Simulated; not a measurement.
# W_Al (+1) in a 80-atom cell of Al2O3 (R-3c)

Aim: the structure, spin and electronic states of W_Al in Al2O3 (R-3c) with charge +1. The model is a cell of 80 host atoms with 1 Al taken out and 1 W put in.

Main program and level: unnamed code; plane-wave PAW DFT, PBEsol; relaxation and single points of a defect supercell at fixed charge in a uniform background.

### 1. The structure

The cell holds 80 atoms: 31 Al, 1 W and 48 O. Cell: a = 10.278 Å, b = 10.278 Å, c = 10.278 Å, α = 55.3°, β = 55.3°, γ = 55.3°. It derives from Al2O3 (space group R-3c). Nearest the centre at fractional (0.426, 0.426, 0.426): W2 at 0.00 Å, O49 at 1.86 Å, O20 at 1.86 Å, O26 at 1.86 Å, O47 at 1.97 Å, O25 at 1.97 Å, O18 at 1.97 Å, Al1 at 2.66 Å. The cell carries charge +1.

Known beforehand: the electronic dielectric constant, (3.29, 3.29, 3.26), and the static one, (9.66, 9.66, 11.75), from a response run on this crystal (DFPT, PBEsol) at that run's own cell.

The cell's shortest repeat is 9.5 Å.

The run is spin-polarised, with the moment locked to 2 μB.

### 2. Relaxing the atoms, PBEsol

Random displacements of about 0.05 Å break the site symmetry at the start, so that the relaxation can reach a distorted minimum if there is one. Forces are taken at one point at (¼, ¼, ¼). The cell holds 1 electron fewer than the neutral one, with a uniform background that keeps it neutral on the whole. The moment is locked at 2 μB to get this spin state; other moments, where tried, are runs of their own.

qp1_M2.relax/input.yaml

```yaml
crystal:
  lattice:
    - [4.77330533, 2.75586912, 8.67524507]
    - [-4.77330533, 2.75586912, 8.67524507]
    - [0.0, -5.51173823, 8.67524507]
  atoms:
    - { symbol: Al, position: [0.3239766, 0.3239766, 0.3239766] }
    - { symbol: W, position: [0.4260234, 0.4260234, 0.4260234], spin: 2.0 }
    - { symbol: Al, position: [0.0739766, 0.0739766, 0.0739766] }
    - { symbol: Al, position: [0.1760234, 0.1760234, 0.1760234] }
    - { symbol: O, position: [0.22208415, 0.02791585, 0.375] }
    - { symbol: O, position: [0.47208415, 0.125, 0.27791585] }
    - { symbol: O, position: [0.02791585, 0.375, 0.22208415] }
    - { symbol: O, position: [0.375, 0.22208415, 0.02791585] }
    - { symbol: O, position: [0.125, 0.27791585, 0.47208415] }
    - { symbol: O, position: [0.27791585, 0.47208415, 0.125] }
    - { symbol: Al, position: [0.3239766, 0.3239766, 0.8239766] }
    - { symbol: Al, position: [0.4260234, 0.4260234, 0.9260234] }
    - { symbol: Al, position: [0.0739766, 0.0739766, 0.5739766] }
    - { symbol: Al, position: [0.1760234, 0.1760234, 0.6760234] }
    - { symbol: O, position: [0.22208415, 0.02791585, 0.875] }
    - { symbol: O, position: [0.47208415, 0.125, 0.77791585] }
    - { symbol: O, position: [0.02791585, 0.375, 0.72208415] }
    - { symbol: O, position: [0.375, 0.22208415, 0.52791585] }
    - { symbol: O, position: [0.125, 0.27791585, 0.97208415] }
    - { symbol: O, position: [0.27791585, 0.47208415, 0.625] }
    - { symbol: Al, position: [0.3239766, 0.8239766, 0.3239766] }
    - { symbol: Al, position: [0.4260234, 0.9260234, 0.4260234] }
    - { symbol: Al, position: [0.0739766, 0.5739766, 0.0739766] }
    - { symbol: Al, position: [0.1760234, 0.6760234, 0.1760234] }
    - { symbol: O, position: [0.22208415, 0.52791585, 0.375] }
    - { symbol: O, position: [0.47208415, 0.625, 0.27791585] }
    - { symbol: O, position: [0.02791585, 0.875, 0.22208415] }
    - { symbol: O, position: [0.375, 0.72208415, 0.02791585] }
    - { symbol: O, position: [0.125, 0.77791585, 0.47208415] }
    - { symbol: O, position: [0.27791585, 0.97208415, 0.125] }
    - { symbol: Al, position: [0.3239766, 0.8239766, 0.8239766] }
    - { symbol: Al, position: [0.4260234, 0.9260234, 0.9260234] }
    - { symbol: Al, position: [0.0739766, 0.5739766, 0.5739766] }
    - { symbol: Al, position: [0.1760234, 0.6760234, 0.6760234] }
    - { symbol: O, position: [0.22208415, 0.52791585, 0.875] }
    - { symbol: O, position: [0.47208415, 0.625, 0.77791585] }
    - { symbol: O, position: [0.02791585, 0.875, 0.72208415] }
    - { symbol: O, position: [0.375, 0.72208415, 0.52791585] }
    - { symbol: O, position: [0.125, 0.77791585, 0.97208415] }
    - { symbol: O, position: [0.27791585, 0.97208415, 0.625] }
    - { symbol: Al, position: [0.8239766, 0.3239766, 0.3239766] }
    - { symbol: Al, position: [0.9260234, 0.4260234, 0.4260234] }
    - { symbol: Al, position: [0.5739766, 0.0739766, 0.0739766] }
    - { symbol: Al, position: [0.6760234, 0.1760234, 0.1760234] }
    - { symbol: O, position: [0.72208415, 0.02791585, 0.375] }
    - { symbol: O, position: [0.97208415, 0.125, 0.27791585] }
    - { symbol: O, position: [0.52791585, 0.375, 0.22208415] }
    - { symbol: O, position: [0.875, 0.22208415, 0.02791585] }
    - { symbol: O, position: [0.625, 0.27791585, 0.47208415] }
    - { symbol: O, position: [0.77791585, 0.47208415, 0.125] }
    - { symbol: Al, position: [0.8239766, 0.3239766, 0.8239766] }
    - { symbol: Al, position: [0.9260234, 0.4260234, 0.9260234] }
    - { symbol: Al, position: [0.5739766, 0.0739766, 0.5739766] }
    - { symbol: Al, position: [0.6760234, 0.1760234, 0.6760234] }
    - { symbol: O, position: [0.72208415, 0.02791585, 0.875] }
    - { symbol: O, position: [0.97208415, 0.125, 0.77791585] }
    - { symbol: O, position: [0.52791585, 0.375, 0.72208415] }
    - { symbol: O, position: [0.875, 0.22208415, 0.52791585] }
    - { symbol: O, position: [0.625, 0.27791585, 0.97208415] }
    - { symbol: O, position: [0.77791585, 0.47208415, 0.625] }
    - { symbol: Al, position: [0.8239766, 0.8239766, 0.3239766] }
    - { symbol: Al, position: [0.9260234, 0.9260234, 0.4260234] }
    - { symbol: Al, position: [0.5739766, 0.5739766, 0.0739766] }
    - { symbol: Al, position: [0.6760234, 0.6760234, 0.1760234] }
    - { symbol: O, position: [0.72208415, 0.52791585, 0.375] }
    - { symbol: O, position: [0.97208415, 0.625, 0.27791585] }
    - { symbol: O, position: [0.52791585, 0.875, 0.22208415] }
    - { symbol: O, position: [0.875, 0.72208415, 0.02791585] }
    - { symbol: O, position: [0.625, 0.77791585, 0.47208415] }
    - { symbol: O, position: [0.77791585, 0.97208415, 0.125] }
    - { symbol: Al, position: [0.8239766, 0.8239766, 0.8239766] }
    - { symbol: Al, position: [0.9260234, 0.9260234, 0.9260234] }
    - { symbol: Al, position: [0.5739766, 0.5739766, 0.5739766] }
    - { symbol: Al, position: [0.6760234, 0.6760234, 0.6760234] }
    - { symbol: O, position: [0.72208415, 0.52791585, 0.875] }
    - { symbol: O, position: [0.97208415, 0.625, 0.77791585] }
    - { symbol: O, position: [0.52791585, 0.875, 0.72208415] }
    - { symbol: O, position: [0.875, 0.72208415, 0.52791585] }
    - { symbol: O, position: [0.625, 0.77791585, 0.97208415] }
    - { symbol: O, position: [0.77791585, 0.97208415, 0.625] }
  host:
    repeats: [2, 2, 2]
    atoms:
      - { symbol: Al, position: [0.6479532, 0.6479532, 0.6479532] }
      - { symbol: Al, position: [0.8520468, 0.8520468, 0.8520468] }
      # ... 8 more atoms of the perfect host
total_charge: 1
basis:
  ecutwfc: 420
  xc_grid: 2
hamiltonian:
  xc: pbesol
  pseudopotentials: { kind: paw, paw: { folder: soft_1 }, xc_functional: pbe }
kpoints:
  mp_grid: { grid: [1, 1, 1], shift: [0.25, 0.25, 0.25] }
magnetization:
  spin_polarized: true
  initial_magnetization: 2
  spin_locking: { lock_magnetization: hard }
scf:
  occupations: { method: fixed }
  max_iter: 60
output:
  forces: true
  charged_corrections:
    epsilon: [3.29, 3.29, 3.26]
    static_epsilon: [9.66, 9.66, 11.75]
    defect_position: [0.426023, 0.426023, 0.426023]
relax:
  f_tol: 0.02
  max_steps: 80
  random_displacement: { amplitude: 0.05, seed: 4987 }
checkpoint:
  write: "../qp1_M2.relax.run"
  compress: false
  write_wavefunctions: true
  write_every: 100000
```

Run with:

```console
dft run input.yaml --threads 4 --pin off --max-ram 15073MiB --backend cpu --events-out ev --progress --plain --runs-dir out
```

Numbers of over 12 decimals in the logs are rounded to 6 here.

The log of the run:

```text
[... repeated set-up lines and file paths are left out, and long positions are rounded to six places ...]
Engine: dft, aarch64-unknown-linux-gnu
Pseudopotentials: kind: paw
Pseudopotential: Al, paw, valence charge 3, recommended cutoff 420 eV (normal), soft_1/Al.paw
Pseudopotential: W, paw, valence charge 14, recommended cutoff 420 eV (normal), soft_1/W.paw
Pseudopotential: O, paw, valence charge 6, recommended cutoff 420 eV (normal), soft_1/O.paw
Functional definition: PBEsol
  exchange = pbesol_x
  correlation = pbesol_c
Crystal: 80 atoms, lattice volume = 684.717 Å³
Basis set: ecut = 420 eV, 13355 PW (Γ), exchange–correlation on 144×144×144 points (8 copies of the dense FFT grid, shifted against one another)
Bands: 278, of which v1, the nominal top of the filled ones, is band 197 counted from 1 (196 counted from 0)
Symmetry: 1 space group operations
k-points: 1
Non-local potential: Al, projectors of the file, l = 0: 2, l = 1: 2, l = 2: 1
Non-local potential: W, projectors of the file, l = 0: 3, l = 1: 2, l = 2: 2, l = 3: 1
Non-local potential: O, projectors of the file, l = 0: 2, l = 1: 2, l = 2: 1
PAW form: soft (Blöchl's): semilocal exchange-correlation on the pseudo side does not see the compensation charge
PAW frozen core: Al, regenerated for the run's functional, and the local potential with it (the file was generated under x = pbe(κ = 0.804, μ = 0.219515), c = pbe(β = 0.066725))
PAW frozen core: W, regenerated for the run's functional, and the local potential with it (the file was generated under x = pbe(κ = 0.804, μ = 0.219515), c = pbe(β = 0.066725))
PAW frozen core: O, regenerated for the run's functional, and the local potential with it (the file was generated under x = pbe(κ = 0.804, μ = 0.219515), c = pbe(β = 0.066725))
PAW one-centre angular grid: Al, 110 points (default); XC on 64 Gauss nodes
PAW one-centre angular grid: W, 590 points (default); XC on 64 Gauss nodes
PAW one-centre angular grid: O, 110 points (default); XC on 64 Gauss nodes
Initial density: superposition of atomic densities (chi_scale 0.1, normalization cell, long waves kept (reshape's long-wave potential 0.06 eV rms))
Starting moments: Σ|m| = 2 μB on 1 of 80 sites
Initial wavefunctions: pseudopotential atomic-orbital guess
Functional: x = pbesol(κ = 0.804, μ = 0.123457), c = pbesol(β = 0.046)
SCF iter   1: F=—  HF=-53594.284884 eV  |F-HF|=—  |Δ(HF+E_count)|=         —  Δρ=6.35e-2 (↑6.35e-2 ↓6.27e-2)  dr2=1.01e2  dr2_m=6.56e-1  M=2.000 μB ∫|m|=2.042 μB  β_m=0.30  ethr=3.10e-3  ⟨swp⟩=5.0  Hψ=1662  notcnv=0  defer=156
preconditioner: auto → Resta (q_TF=auto, 2.488 Å⁻¹)  ε∞=3.3  [insulator: Δε(μ)=0.076 eV  Ē_g=18.203 eV  n_scr=174 (ndim 8)  ℏωp=27.9 eV  f_vac=0.000  ε∞_Penn≈3.3]
spin=Collinear: Resta preconditioning applied to the charge; magnetization (m = ρ↑ − ρ↓) channel mixes plain (no charge-response kernel on spin).
SCF iter   2: F=—  HF=-53572.404040 eV  |F-HF|=—  |Δ(HF+E_count)|=    2.19e1  Δρ=3.08e-2 (↑3.08e-2 ↓3.05e-2)  dr2=2.47e1  dr2_m=3.33e-1  M=2.000 μB ∫|m|=2.048 μB  β_m=0.43  ethr=3.10e-3  ⟨swp⟩=2.0  Hψ=942  notcnv=0  defer=155
SCF iter   3: F=—  HF=-53565.835370 eV  |F-HF|=—  |Δ(HF+E_count)|=    6.57e0  Δρ=1.31e-2 (↑1.29e-2 ↓1.31e-2)  dr2=2.25e0  dr2_m=5.47e-2  M=2.000 μB ∫|m|=2.075 μB  β_m=0.69  ethr=3.10e-3  ⟨swp⟩=2.0  Hψ=824  notcnv=0  defer=157
SCF iter   4: F=—  HF=-53565.414451 eV  |F-HF|=—  |Δ(HF+E_count)|=   4.21e-1  Δρ=1.58e-3 (↑1.58e-3 ↓1.35e-3)  dr2=3.90e-2  dr2_m=9.41e-4  M=2.000 μB ∫|m|=2.069 μB  β_m=0.67  ethr=5.71e-4  ⟨swp⟩=2.5  Hψ=967  notcnv=0  defer=157
SCF iter   5: F=—  HF=-53565.415231 eV  |F-HF|=—  |Δ(HF+E_count)|=   7.80e-4  Δρ=5.89e-4 (↑5.89e-4 ↓5.71e-4)  dr2=5.73e-3  dr2_m=1.40e-4  M=2.000 μB ∫|m|=2.067 μB  β_m=0.69  ethr=9.89e-6  ⟨swp⟩=3.0  Hψ=796  notcnv=0  defer=158
SCF iter   6: F=—  HF=-53565.417164 eV  |F-HF|=—  |Δ(HF+E_count)|=   1.93e-3  Δρ=2.17e-4 (↑2.17e-4 ↓1.84e-4)  dr2=7.29e-4  dr2_m=2.86e-5  M=2.000 μB ∫|m|=2.067 μB  β_m=0.83  ethr=1.45e-6  ⟨swp⟩=2.0  Hψ=872  notcnv=0  defer=158
SCF iter   7: F=—  HF=-53565.417652 eV  |F-HF|=—  |Δ(HF+E_count)|=   4.88e-4  Δρ=9.61e-5 (↑9.61e-5 ↓8.06e-5)  dr2=1.55e-4  dr2_m=4.07e-6  M=2.000 μB ∫|m|=2.066 μB  β_m=0.76  ethr=1.85e-7  ⟨swp⟩=2.0  Hψ=793  notcnv=0  defer=158
SCF iter   8: F=—  HF=-53565.417660 eV  |F-HF|=—  |Δ(HF+E_count)|=   7.63e-6  Δρ=4.62e-5 (↑4.62e-5 ↓2.37e-5)  dr2=2.03e-5  dr2_m=2.38e-6  M=2.000 μB ∫|m|=2.066 μB  β_m=0.73  ethr=3.94e-8  ⟨swp⟩=2.0  Hψ=788  notcnv=0  defer=158
SCF iter   9: F=—  HF=-53565.417661 eV  |F-HF|=—  |Δ(HF+E_count)|=   1.56e-6  Δρ=1.74e-5 (↑1.74e-5 ↓9.33e-6)  dr2=2.71e-6  dr2_m=3.45e-7  M=2.000 μB ∫|m|=2.066 μB  β_m=0.66  ethr=2.54e-9  ⟨swp⟩=3.5  Hψ=1353  notcnv=0
SCF iter  10: F=-53565.417661 eV  HF=-53565.417661 eV  |F-HF|=5.94e-9  |Δ(HF+E_count)|=   2.36e-9  Δρ=4.62e-6 (↑4.62e-6 ↓2.75e-6)  dr2=1.74e-7  dr2_m=2.43e-8  M=2.000 μB ∫|m|=2.066 μB  ethr=6.89e-10  ⟨swp⟩=3.0  Hψ=961  notcnv=0
SCF 1 converged in 10 iterations: F = -53565.417661 eV  dr2 = 1.74e-7
  greatest PAW one-centre occupation: 0.999 electrons in one spin orbital (limit 2), on the W atom at site 1 (counted from 0), in its partial waves of l = 0
[...]
relax step   6: F+E_penalty+E_count = -53568.34715807 eV  Δ(F+E_penalty+E_count) = -6.280e-3 eV  max|allowed force component| = 1.376e-1 eV/Å  Δτ_max = 0.0173 Å  (9 SCF iters, accepted)
relax step   7: F+E_penalty+E_count = -53568.34948478 eV  Δ(F+E_penalty+E_count) = -2.327e-3 eV  max|allowed force component| = 1.349e-1 eV/Å  Δτ_max = 0.0114 Å  (7 SCF iters, dr2 threshold 1.18e-6 eV, accepted)
relax step   8: F+E_penalty+E_count = -53568.35033420 eV  Δ(F+E_penalty+E_count) = -8.494e-4 eV  max|allowed force component| = 3.038e-2 eV/Å  Δτ_max = 0.0047 Å  (4 SCF iters, dr2 threshold 1.75e-5 eV, accepted)
relax step   9: F+E_penalty+E_count = -53568.35048299 eV  Δ(F+E_penalty+E_count) = -1.488e-4 eV  max|allowed force component| = 2.526e-2 eV/Å  Δτ_max = 0.0016 Å  (7 SCF iters, accepted)
relax step  10: F+E_penalty+E_count = -53568.35075091 eV  Δ(F+E_penalty+E_count) = -2.679e-4 eV  max|allowed force component| = 5.235e-2 eV/Å  Δτ_max = 0.0076 Å  (8 SCF iters, accepted)
relax step  11: F+E_penalty+E_count = -53568.35116893 eV  Δ(F+E_penalty+E_count) = -4.180e-4 eV  max|allowed force component| = 2.817e-2 eV/Å  Δτ_max = 0.0031 Å  (6 SCF iters, dr2 threshold 1.90e-6 eV, accepted)
relax step  12: F+E_penalty+E_count = -53568.35138627 eV  Δ(F+E_penalty+E_count) = -2.173e-4 eV  max|allowed force component| = 9.055e-3 eV/Å  Δτ_max = 0.0025 Å  (7 SCF iters, accepted)
[...]
relax step  13: F+E_penalty+E_count = -53568.35141612 eV  Δ(F+E_penalty+E_count) = -2.985e-5 eV  max|allowed force component| = 9.537e-3 eV/Å  Δτ_max = 0.0014 Å  (7 SCF iters, accepted)
NSCF: frozen V_eff on 1 k-points
the band table was solved once a step of the walk had ended and its energy, with any forces and stress, was formed, with the checks that follow a solve (2873 applications of the Hamiltonian). They found nothing against the state; [...]
SCF converged after 7 iterations
Stability checked in part: among states of this total moment the steps that led to this state did not find it unstable. No probe was made; neither looks for a lower state of another moment (fixed_total_moment; see scf.lower_state_search)
Magnetization: 2.0000 μB (198.0000 up, 196.0000 down)
Absolute magnetization: 2.0941 μB (∫|ρ↑−ρ↓|, with the PAW one-centre terms)
Spin contamination: 0.0048 ħ² per cell (⟨S²⟩ above its minimum at these occupations)
Per-site moments (μB) at R_I (Å): [(0.000322077, 0.750616), (0.795285, 0.802010), (4.298242589737542e-5, 0.766671), [... 77 left out ...]
Free energy (F): -53568.351416 eV
Harris-Foulkes:  -53568.351416 eV  (|F-HF|=2.47e-10)
Internal energy: -53568.351416 eV  (E = F + TS)
E sigma→0 (E₀):  -53568.351416 eV
Fermi energy:    11.105868 (↑ 11.105868, ↓ 7.803997) eV
--- Per-component energies (eV) ---
  E_band       = 291.167402
  E_kinetic    = 9481.886565
  E_local      = -16934.594237  (includes V_loc(G=0)·N_el)
  E_nonlocal   = 2795.946719
  E_hartree    = 6468.927063
  E_xc         = -4898.502190
  E_vxc        = -5603.107864  (∫ρ·V_xc dr)
  E_paw        = -30173.811696  (= ΣΔE_a)
  E_vpaw       = -2386.856136  (= ΣTr[D̂ρ^β])
  E_aug_tail   = 0.038197  (compensation charges beyond the density's cutoff)
  E_ewald      = -20310.750826
  E_core_change = 2.508989  (= ΣΔE_core)
  E_smearing   = -0.000000  (= −TS)
  E_closure    = 0.000000  (closes the sum)
  E_deformation_potential = 18.899286  (in the stress; not in F)
  Σ components = -53568.351416   (vs F -53568.351416, Δ=0.00e0)
--- Forces (eV/Å), atoms counted from 1 ---
  atom   1  Al    -0.00231924    -0.00381474    -0.00136761
  atom   2  W      0.00109172    -0.00953764    -0.00308513
  [... 15 atoms left out ...]
  atom  18  O     -0.00040427    -0.00128562    -0.00111054
  [... 1 atom left out ...]
  atom  20  O      0.00157825     0.00235282    -0.00254635
  [... 4 atoms left out ...]
  atom  25  O     -0.00142109     0.00203474    -0.00184602
  atom  26  O     -0.00327105     0.00576936     0.00601000
  [... 20 atoms left out ...]
  atom  47  O      0.00133327    -0.00197528     0.00157799
  [... 1 atom left out ...]
  atom  49  O      0.00199786     0.00370038     0.00269599
  [... 3 atoms left out ...]
  atom  53  Al     0.00254799    -0.00216869    -0.00242904
  [... 9 atoms left out ...]
  atom  63  Al    -0.00289731     0.00393884     0.00042457
  [... 17 atoms left out ...]
  max |Σ_I F_I| component: 1.21e-5 eV/Å
--- Charged-cell corrections in eV (Makov–Payne, q = +1.000 e, ε = [9.660, 9.660, 11.750]) ---
  F (periodic)     = -53568.351416  (uncorrected; the corrections below are reported, never added to it)
  E_corr1          = +0.228800  (monopole, q²α_M/2ε̄L, of the cell on which ε is isotropic)
  F Makov-Payne    = -53568.122616  (F + E_corr1; no measured alignment; for a localised charge, not one spread in a band: unchecked)
  no potential alignment in this run, which stands beside a crystal: run the host's input off dft write-host-input, and read the two finished runs by dft place-levels (neither reads a slab, a wire or a sheet, whose cell leaves a vacuum)
--- Band table (eV) ---
  k-point 0 ↑: bands = ["-64.5896", "-29.2545", "-29.1620", "-28.8495", [... 270 left out ...] "20.7831", "20.8781", "20.8978", "21.0000"]
  k-point 0 ↓: bands = ["-63.8764", "-28.5012", "-28.2872", "-27.6671", [... 270 left out ...] "20.7996", "20.8988", "20.9188", "21.0181"]
--- Relaxed structure (13 steps of the walk, 12 accepted, 0 SCFs on fresh bases) ---
  F+E_penalty+E_count = -53568.35141612 eV   max|allowed force component| = 9.537e-3 eV/Å
  atoms:
    - { symbol: Al, position: [0.321156, 0.319530, 0.318876] }
    - { symbol: W, position: [0.426816, 0.427827, 0.423612] }
    [... 15 atoms left out ...]
    - { symbol: O, position: [0.375967, 0.215363, 0.528871] }
    [... 1 atom left out ...]
    - { symbol: O, position: [0.266580, 0.474644, 0.640003] }
    [... 4 atoms left out ...]
    - { symbol: O, position: [0.214302, 0.528579, 0.377881] }
    - { symbol: O, position: [0.468682, 0.639044, 0.271175] }
    [... 20 atoms left out ...]
    - { symbol: O, position: [0.530165, 0.376900, 0.210224] }
    [... 1 atom left out ...]
    - { symbol: O, position: [0.635485, 0.271073, 0.473340] }
    [... 3 atoms left out ...]
    - { symbol: Al, position: [0.577930, 0.064015, 0.579108] }
    [... 9 atoms left out ...]
    - { symbol: Al, position: [0.578328, 0.578046, 0.063879] }
    [... 17 atoms left out ...]
```

The job ended after 4.2 min (4 threads of Arm Neoverse V1, shared host; peak memory 2.4 GiB; 16 min of CPU time).

Step by step:

| step | energy less that of the first step (eV) | largest force component (eV/Å) |
| --- | --- | --- |
| 1 | 0.0000 | 4.1090 |
| 2 | -2.2079 | 0.9492 |
| 3 | -2.8045 | 0.6899 |
| 4 | -2.9232 | 0.1136 |
| 5 | -2.9196 | 0.2333 |
| 6 | -2.9295 | 0.1376 |
| 7 | -2.9318 | 0.1349 |
| 8 | -2.9327 | 0.0304 |
| 9 | -2.9328 | 0.0253 |
| 10 | -2.9331 | 0.0524 |
| 11 | -2.9335 | 0.0282 |
| 12 | -2.9337 | 0.0091 |
| 13 | -2.9338 | 0.0095 |

Relaxation step 5 was tried and not accepted.

The atoms that moved most (Å, from the sites as typed, ahead of the random displacement, the mean shift of all atoms taken out):

| atom | dx | dy | dz | length |
| --- | --- | --- | --- | --- |
| O20 | -0.062 | -0.105 | 0.053 | 0.133 |
| Al1 | 0.012 | 0.010 | -0.109 | 0.110 |
| O26 | -0.079 | 0.068 | 0.032 | 0.109 |
| O47 | 0.006 | 0.078 | -0.068 | 0.104 |
| O49 | 0.087 | 0.005 | 0.041 | 0.096 |
| Al53 | 0.071 | -0.043 | -0.009 | 0.084 |
| Al63 | 0.006 | 0.080 | -0.016 | 0.082 |
| Al21 | -0.061 | -0.002 | 0.041 | 0.073 |

The largest force component ends at 0.0095 eV/Å, within the tolerance of 0.02 eV/Å. The energy fell by 2.93 eV, counted from the randomly displaced start.

Neighbours of W2 at the end:

| atom | distance (Å) |
| --- | --- |
| O26 | 1.944 |
| O49 | 1.959 |
| O20 | 2.010 |
| O25 | 2.026 |
| O18 | 2.045 |
| O47 | 2.058 |
| Al1 | 2.765 |
| Al63 | 2.859 |
| Al33 | 2.877 |
| Al53 | 2.893 |

[end of part 1 of 2]

[Logs are printed without paths, hosts, clocks, repeated set-up lines and the standing remarks that a program may print on its own settings, such as how far it seeks lower states.]

[Hosts, paths, dates, database ids (printed as entryN), source tags and the programs' standing remarks are cut or masked in the printed files.]

[A defect's name tells the site on which it was built; relaxed atoms can leave that site.]

[For some hosts the program warned that the k-mesh of the response run may be too coarse for force constants and the static dielectric constant; such warnings are not shown here.]
